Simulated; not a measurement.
# LaS: intrinsic spin Hall effect

How well does LaS turn a charge current into a spin current?

Program: an electronic-structure code. Level of theory: PBE, plane waves, spinors with spin–orbit coupling; Wannier interpolation. Results are calculated unless marked as measured.

**1. The structure**

The structure is cubic, space group Fm-3m (No. 225). Conventional cell: a = 5.854 Å, b = 5.854 Å, c = 5.854 Å, α = 90.00°, β = 90.00°, γ = 90.00°. Nearest to La lie 6 S at 2.93 Å. Nearest to S lie 6 La at 2.93 Å. Farther neighbours and most contacts between anions are not listed.

The cell is taken from the Crystallography Open Database. 

**2. Self-consistent run**

Without spin–orbit coupling the spin Hall conductivity of a non-magnetic crystal vanishes, so the run uses two-component states. It also sets the energy scale for the windows of the Wannier step. A path through the zone is solved too, as a test for the model.

Contents of input.yaml:

```yaml
crystal:
  lattice:
    - [0.0, 2.927, 2.927]
    - [2.927, 0.0, 2.927]
    - [2.927, 2.927, 0.0]
  atoms:
    - { symbol: La, position: [0.0, 0.0, 0.0] }
    - { symbol: S, position: [0.5, 0.5, 0.5] }
kpoints:
  mp_grid: { grid: [6, 6, 6] }
  band_path:
    path:
      - [0.0, 0.0, 0.0]
      - [0.5, 0.0, 0.5]
      - [0.625, 0.25, 0.625]
      - [0.375, 0.375, 0.75]
      - [0.0, 0.0, 0.0]
      - [0.5, 0.5, 0.5]
    npoints: 15
scf:
  occupations: { method: fermi_dirac, width: 0.05 }
  n_extra_bands: 27
  max_iter: 120
hamiltonian:
  xc: pbe
magnetization:
  noncollinear: true
  spin_orbit: true
output:
  write_bands: true
  eigenvalues: true
checkpoint:
  write: ck
```

The run is started by

```sh
$ dft run input.yaml --threads 2 --pin off --max-ram 5120MiB --backend cpu --events-out ev --progress --plain --runs-dir out
```

Numbers of over 12 decimals in the logs are rounded to 6 here.

What it wrote:

```text
scf.n_extra_bands = 27 over 17 filled bands (N_el = 17.0): the run solves 44 bands
Engine: dft, aarch64-unknown-linux-gnu
Pseudopotentials: kind: paw_fr
Pseudopotential: La, paw_fr, valence charge 11, recommended cutoff 420 eV (normal), La.paw#standard-fr
Pseudopotential: S, paw_fr, valence charge 6, recommended cutoff 420 eV (normal), S.paw#standard-fr
Functional definition: PBE
  parameter kappa = 0.804
  parameter beta = 0.066725
  exchange = pbe_x(kappa = kappa, mu = beta*pi^2/3)
  correlation = pbe_c(beta = beta)
non-collinear run that drives no moment, with spin-orbit: no starting moment large enough to seed its density (crystal.atoms[].spin), no starting occupations that ask for one, no magnetisation constraint and no magnetic field, so the semilocal B_xc is pinned to zero
Crystal: 2 atoms, lattice volume = 50.153 Å³
Basis set: ecut = 420 eV, 941 PW (Γ)
Bands: 44, of which v1, the nominal top of the filled ones, is band 17 counted from 1 (16 counted from 0)
Symmetry: 48 space group operations + 48 with time reversal
Magnetic group: BNS 225.117 (UNI 1619), of the structure as read, at distance tolerance 3.7e-5 Å
k-points: 16 of 216
Projection manifold: j_resolved (fully-relativistic pseudo-atomic orbitals)
Non-local potential: La, projectors of the file, l = 0: 3, l = 1: 4, l = 2: 4, l = 3: 6
Non-local potential: S, projectors of the file, l = 0: 2, l = 1: 4, l = 2: 4
PAW form: soft (Blöchl's): semilocal exchange-correlation on the pseudo side does not see the compensation charge
PAW one-centre angular grid: La, 590 points (default); XC on 64 Gauss nodes
PAW one-centre angular grid: S, 110 points (default); XC on 64 Gauss nodes
Initial density: superposition of atomic densities (chi_scale 0.1, normalization cell, long waves kept (reshape's long-wave potential 0.00 eV rms))
Initial wavefunctions: pseudopotential atomic-orbital guess
Functional: x = pbe(κ = 0.804, μ = 0.219515), c = pbe(β = 0.066725)
SCF iter   1: F=—  HF=-7161.957101 eV  |F-HF|=—  |Δ(HF+E_count)|=         —  Δρ=2.46e-2  dr2=4.67e-1  dr2_m=0.00e0 (ungated)  ethr=3.10e-3  |M|=0.00e0 ∫|m|=0.00e0 μB  |m|>n=0.0e0 m-floor=0.0e0 τ_xc=0.0e0  β_m=0.30  ⟨swp⟩=6.0  Hψ=1649  notcnv=0  defer=24
preconditioner: auto → none  [insulator: Δε(μ)=0.395 eV  Ē_g=13.177 eV  σ=0.050 eV  W_gap=0.59  n_scr=14 (ndim 8)  ℏωp=20.3 eV  f_vac=0.000  D(μ)=1.06/eV (n_scr^D=8)  ε∞_Penn≈3.4]
SCF iter   2: F=—  HF=-7161.847014 eV  |F-HF|=—  |Δ(HF+E_count)|=   1.10e-1  Δρ=1.20e-2  dr2=4.99e-2  dr2_m=0.00e0 (ungated)  ethr=2.75e-3  |M|=0.00e0 ∫|m|=0.00e0 μB  |m|>n=0.0e0 m-floor=0.0e0 τ_xc=0.0e0  β_m=0.33  ⟨swp⟩=2.0  Hψ=534  notcnv=0  defer=174
SCF iter   3: F=—  HF=-7161.845463 eV  |F-HF|=—  |Δ(HF+E_count)|=   1.55e-3  Δρ=7.65e-3  dr2=1.98e-2  dr2_m=0.00e0 (ungated)  ethr=2.93e-4  |M|=0.00e0 ∫|m|=0.00e0 μB  |m|>n=0.0e0 m-floor=0.0e0 τ_xc=0.0e0  β_m=0.60  ⟨swp⟩=2.0  Hψ=381  notcnv=0  defer=174
SCF iter   4: F=—  HF=-7161.846116 eV  |F-HF|=—  |Δ(HF+E_count)|=   6.53e-4  Δρ=3.35e-4  dr2=7.50e-5  dr2_m=0.00e0 (ungated)  ethr=1.17e-4  |M|=0.00e0 ∫|m|=0.00e0 μB  |m|>n=0.0e0 m-floor=0.0e0 τ_xc=0.0e0  β_m=0.57  ⟨swp⟩=2.0  Hψ=383  notcnv=0  defer=174
SCF iter   5: F=—  HF=-7161.846102 eV  |F-HF|=—  |Δ(HF+E_count)|=   1.36e-5  Δρ=1.25e-4  dr2=3.31e-6  dr2_m=0.00e0 (ungated)  ethr=4.41e-7  |M|=0.00e0 ∫|m|=0.00e0 μB  |m|>n=0.0e0 m-floor=0.0e0 τ_xc=0.0e0  β_m=0.66  ⟨swp⟩=2.1  Hψ=448  notcnv=0  defer=174
SCF iter   6: F=—  HF=-7161.846106 eV  |F-HF|=—  |Δ(HF+E_count)|=   4.24e-6  Δρ=3.08e-5  dr2=1.87e-7  dr2_m=0.00e0 (ungated)  ethr=1.95e-8  |M|=0.00e0 ∫|m|=0.00e0 μB  |m|>n=0.0e0 m-floor=0.0e0 τ_xc=0.0e0  β_m=0.83  ⟨swp⟩=2.3  Hψ=369  notcnv=0  defer=174
SCF iter   7: F=-7161.846106 eV  HF=-7161.846106 eV  |F-HF|=1.27e-10  |Δ(HF+E_count)|=   2.73e-7  Δρ=1.82e-6  dr2=9.70e-10  dr2_m=0.00e0 (ungated)  ethr=5.88e-10  |M|=0.00e0 ∫|m|=0.00e0 μB  |m|>n=0.0e0 m-floor=0.0e0 τ_xc=0.0e0  ⟨swp⟩=8.0  Hψ=1486  notcnv=0
SCF 1 converged in 7 iterations: F = -7161.846106 eV  dr2 = 9.70e-10
  greatest PAW one-centre occupation: 0.971 electrons in one spin orbital (limit 2), on the La atom at site 0 (counted from 0), in its partial waves of l = 0
NSCF: frozen V_eff on 76 k-points
SCF converged after 7 iterations
Magnetization: |M| = 0.0000 μB,  M = (+0.0000, +0.0000, +0.0000) μB
Absolute magnetization: 0.0000 μB (∫|m|)
  site 0: m = (+0.0000, +0.0000, +0.0000) μB, |m| = 0.0000 μB  (R = 1.21 Å)
  site 1: m = (+0.0000, +0.0000, +0.0000) μB, |m| = 0.0000 μB  (R = 1.21 Å)
Free energy (F): -7161.846106 eV
Harris-Foulkes:  -7161.846106 eV  (|F-HF|=1.27e-10)
Internal energy: -7161.838176 eV  (E = F + TS)
E sigma→0 (E₀):  -7161.842141 eV
Entropy (-TS):   -0.007931 eV (-3.965 meV/atom)
Fermi energy:    11.865260 eV
--- Per-component energies (eV) ---
  E_band       = -21.210756
  E_kinetic    = 301.275823
  E_local      = -389.510765  (includes V_loc(G=0)·N_el)
  E_nonlocal   = 124.542947
  E_hartree    = 124.572900
  E_xc         = -237.839152
  E_vxc        = -236.925082  (∫ρ·V_xc dr)
  E_paw        = -6022.656301  (= ΣΔE_a)
  E_vpaw       = -69.739054  (= ΣTr[D̂ρ^β])
  E_aug_tail   = 0.000002  (compensation charges beyond the density's cutoff)
  E_ewald      = -1062.223630
  E_smearing   = -0.007931  (= −TS)
  E_closure    = 0.000000  (closes the sum)
  Σ components = -7161.846106   (vs F -7161.846106, Δ=0.00e0)
--- Band table (eV; the first three rows and the last of 16) ---
  k-point 0: bands = [... 13 lower, 8.5264, 8.5264, 8.5264, 11.9183, 11.9183, 11.9183, 11.9183, 12.0082, ... 23 higher]
  k-point 1: bands = [... 13 lower, 7.9579, 8.0209, 8.0209, 11.8834, 11.8834, 12.2963, 12.2963, 12.3441, ... 23 higher]
  k-point 2: bands = [... 13 lower, 7.2616, 7.2981, 7.2981, 12.3107, 12.3107, 12.9804, 12.9804, 13.0160, ... 23 higher]
  k-point 15: bands = [... 13 lower, 7.9265, 8.1522, 8.1522, 11.1707, 11.1707, 12.9955, 12.9955, 13.3666, ... 23 higher]
```

Run time: 11 s. Hardware: 2 threads of Arm Neoverse V2, shared host; peak memory 0.47 GiB; 21 s of CPU time.

This step gave:

| Item | Value |
| --- | --- |
| Fermi energy | 11.87 eV |

Electronic bands along the path, in eV, zero at the Fermi level; # counts the bands kept:

```csv
point,#7,#8,#9,#10,#11,#12,#14,#15
Γ,0.05,0.05,0.05,0.05,0.14,0.14,1.06,1.06
0.47 of the way,-1.12,-1.12,1.21,1.21,1.25,1.25,1.39,1.46
X,-1.98,-1.98,1.48,1.48,1.50,1.50,1.74,1.75
0.47 of the way,-1.60,-1.60,1.45,1.45,1.48,1.48,1.71,1.74
U,-0.61,-0.61,1.30,1.30,1.41,1.41,1.64,1.73
0.53 of the way,0.36,0.36,0.55,0.55,1.48,1.48,1.65,1.71
K,-0.61,-0.61,1.30,1.30,1.41,1.41,1.64,1.73
0.53 of the way,0.06,0.06,0.66,0.66,1.29,1.29,1.37,1.71
Γ,0.05,0.05,0.05,0.05,0.14,0.14,1.06,1.06
0.47 of the way,0.11,0.11,0.72,0.72,0.77,0.77,1.56,1.60
L,0.98,0.98,1.32,1.32,1.36,1.36,1.72,1.75
```

The run, held to time reversal, converged; its Fermi energy lies at 11.87 eV on this program's zero.

**3. Wannier functions**

Hall sums need up to millions of k-points, far too many to solve directly. Wannier functions carry the Hamiltonian from a coarse mesh to any point. States in the frozen window are kept exactly on the mesh, and the wide outer window gives the s and p orbitals states to project on.

Trial orbitals: La 6s, La 5d, La 4f, S 3s and S 3p (34 spinor functions). The windows are counted from the Fermi energy of the run before: outer to 12.7 eV above it, frozen to 2.1 eV.

input.yaml, the sections that differ from step 2:

```yaml
kpoints:
  mp_grid: { grid: [6, 6, 6] }
checkpoint:
  read: ck
output:
  wannier:
    kmesh: [4, 4, 4]
    projections:
      - { species: La, l: s, shell: 6 }
      - { species: La, l: d, shell: 5 }
      - { species: La, l: f, shell: 4 }
      - { species: S, l: s, shell: 3 }
      - { species: S, l: p, shell: 3 }
    seedname: w
    disentanglement:
      window: [-2.32, 24.59]
      frozen_window: [-2.32, 13.95]
      conv_tol: 1.0e-07
      mix: 0.5
    minimise: true
    conv_tol: 1.0e-05
    max_iter: 1500
    write_tb: true
# crystal, scf, hamiltonian, magnetization: as in step 2
```

What it wrote:

```text
La: projections on atomic orbitals take those of the free atom [Kr 4d10] 4f0 5s2 5p6 5d1 6s2, of charge +0.00 (hamiltonian.pseudopotentials.projection_atoms); the dataset's partial waves leave at most 8.5e-6 of an orbital's norm unspanned inside its sphere
[...]
Crystal: 2 atoms, lattice volume = 50.153 Å³
Basis set: ecut = 420 eV, 941 PW (Γ)
Bands: 44, of which v1, the nominal top of the filled ones, is band 17 counted from 1 (16 counted from 0)
[... 1 set-up line left out ...]
[...]
k-points: 16 of 216
Projection manifold: j_resolved (fully-relativistic pseudo-atomic orbitals)
[...]
Stability of the state it starts from, as read at its close in the noncollinear treatment: not read negative (Ritz values of 1 − χ₀K, real part plus size of imaginary part, from 0.94 to 1.0, by its mixing steps under the symmetry group of the SCF that read it)
[...]
iter 1 solved again at ethr=1.27e-6 eV; its pass at ethr=3.10e-3 eV (dr2=2.16e-4 eV) is discarded
SCF iter   1: F=—  HF=-7161.846107 eV  |F-HF|=—  |Δ(HF+E_count)|=         —  Δρ=1.78e-6  dr2=8.89e-10  dr2_m=0.00e0 (ungated)  ethr=1.27e-6  |M|=0.00e0 ∫|m|=0.00e0 μB  |m|>n=0.0e0 m-floor=0.0e0 τ_xc=0.0e0  β_m=0.30  ⟨swp⟩=3.1  Hψ=2563  notcnv=0
eigensolver tolerance schedule: the retry pair's looser diagonalisation over-reported the residual by 242631.60 of it (diagonalisation noise at an unbounded share of the residual, at the tolerance the schedule requests for it); recorded, not acted on — ethr = c·dr2/N_el stays at c = 1.0e-1
[...]
SCF iter   2: F=—  HF=-7161.846106 eV  |F-HF|=—  |Δ(HF+E_count)|=   7.45e-7  Δρ=1.13e-6  dr2=2.34e-10  dr2_m=0.00e0 (ungated)  ethr=5.23e-12  |M|=0.00e0 ∫|m|=0.00e0 μB  |m|>n=0.0e0 m-floor=0.0e0 τ_xc=0.0e0  β_m=0.45  ⟨swp⟩=7.1  Hψ=1217  notcnv=0
SCF iter   3: F=-7161.846106 eV  HF=-7161.846106 eV  |F-HF|=1.55e-11  |Δ(HF+E_count)|=  1.80e-10  Δρ=3.98e-7  dr2=3.90e-11  dr2_m=0.00e0 (ungated)  ethr=1.38e-12  |M|=0.00e0 ∫|m|=0.00e0 μB  |m|>n=0.0e0 m-floor=0.0e0 τ_xc=0.0e0  ⟨swp⟩=1.0  Hψ=904  notcnv=0
SCF 1 converged in 3 iterations: F = -7161.846106 eV  dr2 = 3.90e-11
[...]
NSCF: frozen V_eff on 11 k-points
the Wannier pass solved 11 of the 64 points of its mesh, and has the states at the others by symmetry: states obtained by the crystal's operations at points that were solved too leave a residual of 2.84e-13 eV (read by the count's bands and the next), within 6.67e-6 eV
[...]
SCF converged after 3 iterations
Magnetization: |M| = 0.0000 μB,  M = (+0.0000, +0.0000, +0.0000) μB
Absolute magnetization: 0.0000 μB (∫|m|)
  site 0: m = (+0.0000, +0.0000, +0.0000) μB, |m| = 0.0000 μB  (R = 1.21 Å)
  site 1: m = (+0.0000, +0.0000, +0.0000) μB, |m| = 0.0000 μB  (R = 1.21 Å)
Free energy (F): -7161.846106 eV
[...]
Internal energy: -7161.838176 eV  (E = F + TS)
E sigma→0 (E₀):  -7161.842141 eV
Entropy (-TS):   -0.007931 eV (-3.965 meV/atom)
Fermi energy:    11.865271 eV
[...]
--- Band table (eV; the first three rows and the last of 16) ---
  k-point 0: bands = [... 13 lower, 8.5264, 8.5264, 8.5264, 11.9184, 11.9184, 11.9184, 11.9184, 12.0082, ... 23 higher]
  k-point 1: bands = [... 13 lower, 7.9579, 8.0209, 8.0209, 11.8834, 11.8834, 12.2963, 12.2963, 12.3441, ... 23 higher]
  k-point 2: bands = [... 13 lower, 7.2616, 7.2980, 7.2980, 12.3108, 12.3108, 12.9804, 12.9804, 13.0160, ... 23 higher]
  k-point 15: bands = [... 13 lower, 7.9265, 8.1522, 8.1522, 11.1707, 11.1707, 12.9955, 12.9955, 13.3666, ... 23 higher]
Wannier search: line search 1 of at most 1500: gauge-dependent spread (as the search counts it) 12.2938564 Å², largest recent change 3.2e0 Å² and fall left 5.1e-2 Å² against conv_tol 1.0e-5 Å², 0 stops escaped
WARN: <dir> 430 periodic images of 412 elements of H(R) lie 4.88e-4 to 1.95e-3 Å beyond their element's nearest image, near the 9.77e-4 Å window within which an element is shared among its images; whether they share it moves the interpolated H(k) by 6.4e-2 eV (Frobenius norm, root mean square over the Brillouin zone); at the model's own mesh points H(k) does not change
```

Wall time 17 s (2 threads); peak memory 0.54 GiB.

Numbers from this step:

```
gauge-invariant spread                         : 40.79 Å²
total spread                                   : 48.51 Å²
line searches of the spread                    : 50
subspace iterations                            : 22
mean miss of frozen states between mesh points : 0.003045 eV
```

**4. Results**

```json
{
 "Hall conductivities": "none obtained"
}
```

In words: No Hall value is taken from this chain: it ended before the sums over the zone.

[Logs and program files are shortened in this print: banners, set-up blocks, solver, clock and traceback lines can be left out without a mark of their own.]

[Logs are printed without paths, hosts, clocks, repeated set-up lines and the standing remarks that a program may print on its own settings, such as how far it seeks lower states.]

[Hosts, paths, dates, database ids (printed as entryN), source tags and the programs' standing remarks are cut or masked in the printed files.]

[Where a cell is said to come from a database of computed structures, the database is the Materials Project.]

[Lattice constants of own cells that a recipe calls measured were typed without a cited source.]
